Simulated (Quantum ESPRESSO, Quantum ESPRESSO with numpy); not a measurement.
# Calculated records

```json
{"subject": "Band extrema and thermoelectric coefficients of GeS", "lattice_ang": [[10.481, 0.0, 0.0], [0.0, 3.646, 0.0], [0.0, 0.0, 4.299]], "atoms": [["Ge", 0.1221, 0.25, 0.1277], ["Ge", 0.3779, 0.75, 0.6277], ["Ge", 0.6221, 0.25, 0.3723], ["Ge", 0.8779, 0.75, 0.8723], ["S", 0.8495, 0.25, 0.5023], ["S", 0.6505, 0.75, 0.0023], ["S", 0.3495, 0.25, 0.9977], ["S", 0.1505, 0.75, 0.4977]], "method": "DFT PBE, scalar-relativistic, plane waves, PseudoDojo norm-conserving pseudopotentials", "program": "Quantum ESPRESSO 7.5 and Quantum ESPRESSO with numpy post-processing", "settings_of_one_run": "cutoff 78 Ry, 4×8×6 k-mesh, fixed occupations, 54 bands", "cost": "6 runs, 26 min in all on 4 MPI ranks of Intel Xeon at 2.70GHz, shared host (the runs of this entry)", "notes": "At 300 K and 1e18 cm⁻³ the electrons give a Lorenz number of 2.17e-8 V²/K², against 1.86e-8 for one parabolic band: non-parabolic or further bands raise it, and so does an edge that the interpolation resolves poorly, so the value is rough. Semilocal functionals usually give gaps that are too small, and light masses that are too light along with them. Spin–orbit coupling is left out, which can shift and split bands of the heavier elements.", "results": {"gap": "1.118 eV, indirect", "valence_band_maximum": "Γ–Z at 0.61", "conduction_band_minimum": "Γ", "electron_masses_m": "0.0936, 1.21, 4.36", "hole_masses_m": "0.239, 0.515, 7.26", "hole_valleys": "2", "seebeck_coefficient_at_300_k_n_type_1e19_cm_minus3_x_y_z": "-246, -293, -349 µV/K", "seebeck_coefficient_at_300_k_p_type_1e19_cm_minus3_x_y_z": "425, 465, 428 µV/K"}}
```

[Launcher and loader lines and one remark on files are left out of these logs.]

[Logs are printed without paths, hosts, clocks, repeated set-up lines and the standing remarks that a program may print on its own settings, such as how far it seeks lower states.]

[Hosts, paths, dates, database ids (printed as entryN), source tags and the programs' standing remarks are cut or masked in the printed files.]
